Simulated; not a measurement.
# V_N-Pt_Al (+2) in a 72-atom cell of AlN (P6_3mc), part 2 of 2

Aim: the structure, spin and electronic states of V_N-Pt_Al in AlN (P6_3mc) with charge +2. The model is a cell of 72 host atoms with 1 site emptied and Pt put on another atom's site.

Plane-wave PAW DFT, r2SCAN; relaxation and single points of a defect supercell at fixed charge in a uniform background.

So far: The starting structure; Relaxing the atoms, r2SCAN.

## Step 2: Relaxing the atoms, r2SCAN (continued)

Level of this step: plane-wave PAW DFT, r2SCAN; relaxation of all atoms of a defect supercell at fixed charge in a uniform background; PAW set soft_1.

Step by step:

```tsv
step	energy less that of the first step (eV)	largest force component (eV/Å)
1	0.0000	3.4756
2	-2.5835	1.1475
3	-3.3863	0.8894
4	-3.5699	0.7627
5	-3.6853	0.5039
6	-3.6001	0.7239
7	-3.7218	0.1562
8	-3.7269	0.0966
9	-3.7362	0.0440
10	-3.7414	0.0387
11	-3.7422	0.0464
12	-3.7426	0.0349
13	-3.7430	0.0102
14	-3.7430	0.0101
```

Relaxation step 6 was tried and not accepted.

The atoms that moved most (Å, from the sites as typed, ahead of the random displacement, the mean shift of all atoms taken out):

```tsv
atom	dx	dy	dz	length
Al33	-0.009	-0.006	-0.459	0.460
Pt57	-0.282	-0.160	-0.126	0.347
Al26	0.062	-0.103	0.094	0.152
Al34	-0.056	0.105	0.092	0.150
N66	-0.006	0.107	-0.037	0.113
N38	-0.007	-0.002	0.105	0.105
N58	0.086	-0.047	-0.026	0.101
Al36	-0.043	-0.027	0.060	0.078
```

The largest force component ends at 0.0101 eV/Å, within the tolerance of 0.02 eV/Å. The energy fell by 3.74 eV, counted from the randomly displaced start.

The atoms nearest to the centre after the run:

```tsv
atom	distance (Å)
Pt57	0.595
N63	2.361
N58	2.481
Al26	2.482
Al34	2.485
N66	2.494
Al33	2.802
N59	2.868
```

## Step 3: Single point on the relaxed structure

The relaxed structure is kept and the sampling changed to a 2×2×2 shifted mesh. This run also reports how far each state near the gap is spread, and the spin density at the nuclei.

The sampling is now a 2×2×2 shifted mesh.

qp2_M2.point/input.yaml reads:

```yaml
crystal:
  checkpoint: "../qp2_M2.relax.run"
  host: checkpoint
total_charge: 2
basis:
  ecutwfc: 500
  xc_grid: 2
hamiltonian:
  xc: r2scan
  pseudopotentials: { kind: paw, paw: { folder: soft_1 } }
kpoints:
  mp_grid: { grid: [2, 2, 2], shift: [0.5, 0.5, 0.5] }
magnetization:
  spin_polarized: true
  initial_magnetization: 2
  spin_locking: { lock_magnetization: hard }
scf:
  occupations: { method: fermi_dirac, width: 0.01 }
  max_iter: 60
output:
  forces: true
  eigenvalues: true
  charged_corrections:
    epsilon: [4.49, 4.49, 4.72]
    static_epsilon: [8.15, 8.15, 9.65]
    defect_position: [0.666667, 0.5, 0.47]
  eigenstates: { localisation: true }
  populations: true
  efg: {}
checkpoint:
  read: "../qp2_M2.relax.run"
  write: "../qp2_M2.point.run"
  compress: false
  write_wavefunctions: false
  write_every: 100000
```

On the command line:

```
dft run input.yaml --threads 4 --pin off --max-ram 15073MiB --backend cpu --events-out ev --progress --plain --runs-dir out
```

Numbers of over 12 decimals in the logs are rounded to 6 here.

Output:

```text
[...]
crystal.checkpoint: the structure is that of <dir>, a `relax` run, at its step 14: its result, under r2scan at a charge of 2 e; 71 atoms read, 0 with a starting moment; crystal.structure_sha256 for this input is
Pt: output.efg is read without spin–orbit coupling, which moves field gradients at and beside such atoms by some per cent and up to a factor of two; PAW files take it under magnetization.noncollinear and magnetization.spin_orbit
[...]
Crystal: 71 atoms, lattice volume = 748.907 Å³
Basis set: ecut = 500 eV, 18913 PW (Γ), exchange–correlation on 144×144×150 points (8 copies of the dense FFT grid, shifted against one another)
Bands: 220, of which v1, the nominal top of the filled ones, is band 148 counted from 1 (147 counted from 0)
Symmetry: 1 space group operations
[...]
k-points: 4 of 8 (time reversal used)
[...]
Stability of the state it starts from, as read at its close in the collinear treatment: not read, because the mixer in use, unlike msr1, does not test its closes by its own steps (another_mixer); its run was given moments
Starting moments: Σ|m| = 2 μB on 71 of 71 sites; this step starts from the density that it was given
[...]
SCF iter  10: F=-45046.221496 eV  HF=-45046.221496 eV  |F-HF|=4.28e-9  |Δ(HF+E_count)|=   4.19e-8  Δρ=9.45e-7 (↑9.45e-7 ↓8.48e-7)  dr2=1.47e-8  dr2_τ=2.13e-10  dr2_m=4.09e-10  M=2.000 μB ∫|m|=2.144 μB  ethr=3.31e-11  ⟨swp⟩=3.0  Hψ=4160  notcnv=0
SCF 1 converged in 10 iterations: F = -45046.221496 eV  dr2 = 1.47e-8
[...]
this state was not tested for a lower state beside it, because the mixer in use, unlike msr1, does not test its closes by its own steps (another_mixer; see scf.mixing.algorithm and scf.lower_state_search)
SCF converged after 10 iterations
Magnetization: 2.0000 μB (149.0000 up, 147.0000 down)
Absolute magnetization: 2.1483 μB (∫|ρ↑−ρ↓|, with the PAW one-centre terms)
[...]
Per-site moments (μB) at R_I (Å): [(-5.412426196253433e-5, 0.774424), (-5.158280292221447e-5, 0.778731), (0.015335, 0.767688), [... 68 left out ...]
Free energy (F): -45046.221496 eV
[...]
Internal energy: -45046.221496 eV  (E = F + TS)
E sigma→0 (E₀):  -45046.221496 eV
Fermi energy:    8.259721 (↑ 8.341667, ↓ 7.852969) eV
[...]
--- Forces (eV/Å), atoms counted from 1 ---
  atom   1  Al     0.02314103    -0.01935417     0.01488555
  atom   2  Al     0.01031483     0.00590429    -0.03209130
  [... 23 atoms left out ...]
  atom  26  Al    -0.04760829     0.02258628    -0.04539917
  atom  27  N      0.05594216    -0.02785686     0.01768508
  [... 5 atoms left out ...]
  atom  33  Al     0.01500766    -0.03858859     0.00965404
  atom  34  Al    -0.01225585    -0.01306425    -0.05193028
  [... 1 atom left out ...]
  atom  36  Al    -0.00797762    -0.02612821    -0.02985971
  [... 20 atoms left out ...]
  atom  57  Pt    -0.00494382     0.00074099    -0.04915623
  atom  58  N      0.04909607    -0.02683224     0.02069409
  atom  59  N     -0.04729451     0.01131617     0.03432803
  [... 3 atoms left out ...]
  atom  63  N     -0.04049553     0.05944858    -0.02964915
  [... 2 atoms left out ...]
  atom  66  N      0.11242891    -0.01074868     0.11687316
  [... 5 atoms left out ...]
  max |Σ_I F_I| component: 1.46e-2 eV/Å
--- PAW observables at the nuclei: V_zz in 10²¹ V/m², potentials from the cell's mean, atoms counted from 1 ---
  [... 50 lines on atoms farther from the defect left out ...]
  atom  26  Al V_zz =    +6.254449   η = 0.1352   by run symmetry: allowed
            electrostatic potential = -1230.394574 V   contact ρ = 10109.167637 e/Å³   contact ρ_s (e/Å³): all electrons +0.195260, valence +0.177069
  atom  27  N  V_zz =    +0.757782   η = 0.6404   by run symmetry: allowed
[...]
atom  33  Al V_zz =    +8.739070   η = 0.0921   by run symmetry: allowed
[...]
atom  34  Al V_zz =    +6.153694   η = 0.1304   by run symmetry: allowed
[...]
atom  36  Al V_zz =    +1.376413   η = 0.5362   by run symmetry: allowed
[...]
atom  57  Pt V_zz =   +35.112007   η = 0.2822   by run symmetry: allowed
[...]
atom  58  N  V_zz =    +6.202388   η = 0.0607   by run symmetry: allowed
[...]
atom  59  N  V_zz =    +2.930396   η = 0.1856   by run symmetry: allowed
[...]
atom  63  N  V_zz =    +9.121042   η = 0.0123   by run symmetry: allowed
[...]
atom  66  N  V_zz =    +6.228222   η = 0.0682   by run symmetry: allowed
[...]
F Makov-Payne    = n/a  (the rows are of the electrons' constant alone; dft place-levels tells what screens the charge)
[...]
--- Band table (eV; the first three rows and the last of 8) ---
[...]
[... further k-points left out ...]
--- Löwdin populations: 71 sites ---
  site symbol       q [e]    m [muB]
     0     Al      1.8417    -0.0010
     1     Al      1.8454    -0.0024
  [... 23 atoms left out ...]
    25     Al      1.9786     0.1276
    26      N      6.0521     0.0408
  [... 5 atoms left out ...]
    32     Al      1.8820     0.0033
    33     Al      1.9828     0.1314
  [... 1 atom left out ...]
    35     Al      1.8748     0.0028
  [... 20 atoms left out ...]
    56     Pt     17.0964     0.5759
    57      N      5.9373     0.3654
    58      N      6.0235     0.0063
  [... 3 atoms left out ...]
    62      N      5.8482     0.0547
  [... 2 atoms left out ...]
    65      N      5.9383     0.3681
  [... 5 atoms left out ...]
  spilling = 0.008149 (of n_electrons = 296.000000)
```

The job ended after 2.8 min (4 threads of Arm Neoverse V2, shared host; peak memory 4.6 GiB).

Under r2SCAN at a 2×2×2 shifted mesh the largest force component on this structure is 0.12 eV/Å, so it isn't at rest in these settings.

From eigenstates.tsv, first k-point; energies on the run's zero. The participation number counts the atoms that a state is spread over, of 71; bands count from 0.

```tsv
spin	band	energy (eV)	occupation	participation	largest share on	share
down	141	6.616	1.00	36.0	Pt57	0.08
down	142	6.720	1.00	39.3	N23	0.05
down	143	6.776	1.00	31.3	Pt57	0.09
down	144	6.811	1.00	34.3	Pt57	0.08
down	145	6.986	1.00	14.6	Pt57	0.20
down	146	7.019	1.00	12.4	Pt57	0.22
down	147	8.735	0.00	5.3	Pt57	0.36
down	148	8.881	0.00	5.3	Pt57	0.38
down	149	9.143	0.00	7.0	Pt57	0.33
down	150	12.535	0.00	16.3	Al26	0.15
down	151	12.744	0.00	21.8	Al33	0.15
up	143	6.715	1.00	38.5	N23	0.05
up	144	6.751	1.00	37.6	Pt57	0.08
up	145	6.874	1.00	26.3	Pt57	0.11
up	146	6.919	1.00	24.9	Pt57	0.12
up	147	7.578	1.00	6.3	Pt57	0.31
up	148	7.847	1.00	7.1	Pt57	0.31
up	149	8.863	0.00	5.9	Pt57	0.36
up	150	12.227	0.00	12.8	Al26	0.17
up	151	12.590	0.00	17.3	Al33	0.17
up	152	12.683	0.00	13.1	Al34	0.16
up	153	13.068	0.00	57.9	Al36	0.04
```

Under r2SCAN at the first k-point of a 2×2×2 shifted mesh, the highest filled state is spin up, spread over 7 of 71 atoms, and the lowest empty one, 0.89 eV above it, is spin down, spread over 5 of 71 atoms.

Valence electrons by atom (Löwdin), nearest atoms first, with the excess over far atoms of the same element, which can also hold differences between inequivalent host sites (the log counts sites from 0):

```tsv
atom	distance from the centre (Å)	electrons	excess
Pt57	0.60	17.096	-
N63	2.36	5.848	-0.208
N58	2.48	5.937	-0.119
Al26	2.48	1.979	0.133
Al34	2.49	1.983	0.137
N66	2.49	5.938	-0.118
Al33	2.80	1.882	0.036
N59	2.87	6.023	-0.033
```

The largest moments in the atoms' spheres: Pt57 0.42, N66 0.24, N58 0.24, N63 0.04, N39 0.03, N42 0.03 μB.

Contact couplings A = (2/3) μ0 ge μB gN μN ρs / (2S h), for each element's most abundant magnetic isotope:

```tsv
atom	isotope	distance from the centre (Å)	contact spin density (e/Å³)	A (MHz)
Al34	27Al	2.49	0.213	18.4
N58	14N	2.48	0.753	18.0
N66	14N	2.49	0.744	17.8
Al26	27Al	2.48	0.195	16.9
Pt57	195Pt	0.60	0.153	11.1
Al36	27Al	3.00	0.125	10.8
Al41	27Al	5.00	0.0908	7.8
Al64	27Al	3.27	-0.0641	-5.5
Al56	27Al	3.26	-0.0629	-5.4
N42	14N	3.26	0.138	3.3
```

From the caveats of place-levels on the r2SCAN run of this state at a 2×2×2 shifted mesh, each cut to its opening words:

- charge +2 (2 μB): it parts from the run at its places by a charge that spreads by about 1.4 Å along one vector (1.4 Å or more is wide), by its potential at epsilon [4.49, 4.49, [...]
- charge +2 (2 μB): its alignment with the host at atomic sites is doubtful: the mean over the far sites moves by -0.0777 eV from their farther parts to their nearer, more than [...]
- charge +2 (2 μB): the far atoms show a dipole or second moment of the defect's charge, for which the correction takes or leaves out 0.075 eV: further moments aren't read, and [...]
- charge +2 (2 μB): flagged: stability check not made

## Step 4: Results

| Property | Result |
| --- | --- |
| charge | +2 |
| total moment | 2.00 μB, locked in the input |
| energy gained in the first finished relaxation of this state as set up | 3.74 eV, from the randomly displaced start |
| largest displacement from the ideal sites | 0.46 Å |
| atoms nearest to the centre | Pt 0.60, N 2.36, N 2.48, Al 2.48, Al 2.49, N 2.49 Å |
| correction by place-levels, image charge and alignment (r2SCAN) | 1.39 eV |
| highest filled state at the first k-point | spin up, spread over 7 of 71 atoms |
| lowest empty state at the first k-point | 0.89 eV above it, spin down, spread over 5 of 71 atoms |
| largest contact hyperfine coupling | 18.4 MHz (27Al, Al34) |

At charge +2 the cell relaxes by 3.74 eV from its start (a figure that depends in part on that start) in its first finished relaxation; after the last one (r2SCAN) atoms stand up to 0.46 Å from the ideal sites; at the first k-point the highest filled state is spread over 7 of 71 atoms and the lowest empty one lies 0.89 eV above it. place-levels (r2SCAN) holds charge +2 at 2 μB (lowest) and 0 μB (0.27 eV over the lowest), and puts (+3/+2) at -0.12 eV and (+2/+1) at 0.54 eV above the valence top, with a gap of 4.88 eV. The energy fell by 3.743 eV from the randomly displaced start; against the sites as typed, Al33 ends farthest off, by 0.46 Å, once the mean shift is taken out. Against a neutral run at the same places, place-levels reads the difference in charge as wide (1.43 Å where it is widest against the cell, wide from 1.40 Å); the carrier so read can be that of either run. Limits: r2SCAN makes the gap too small and tends to spread out bound carriers; spin–orbit coupling, which can matter with heavy atoms, is left out; force components of up to 0.12 eV/Å remain in a run at the final settings.

[Logs are printed without paths, hosts, clocks, repeated set-up lines and the standing remarks that a program may print on its own settings, such as how far it seeks lower states.]

[Hosts, paths, dates, database ids (printed as entryN), source tags and the programs' standing remarks are cut or masked in the printed files.]

[A defect's name tells the site on which it was built; relaxed atoms can leave that site.]

[For some hosts the program warned that the k-mesh of the response run may be too coarse for force constants and the static dielectric constant; such warnings are not shown here.]
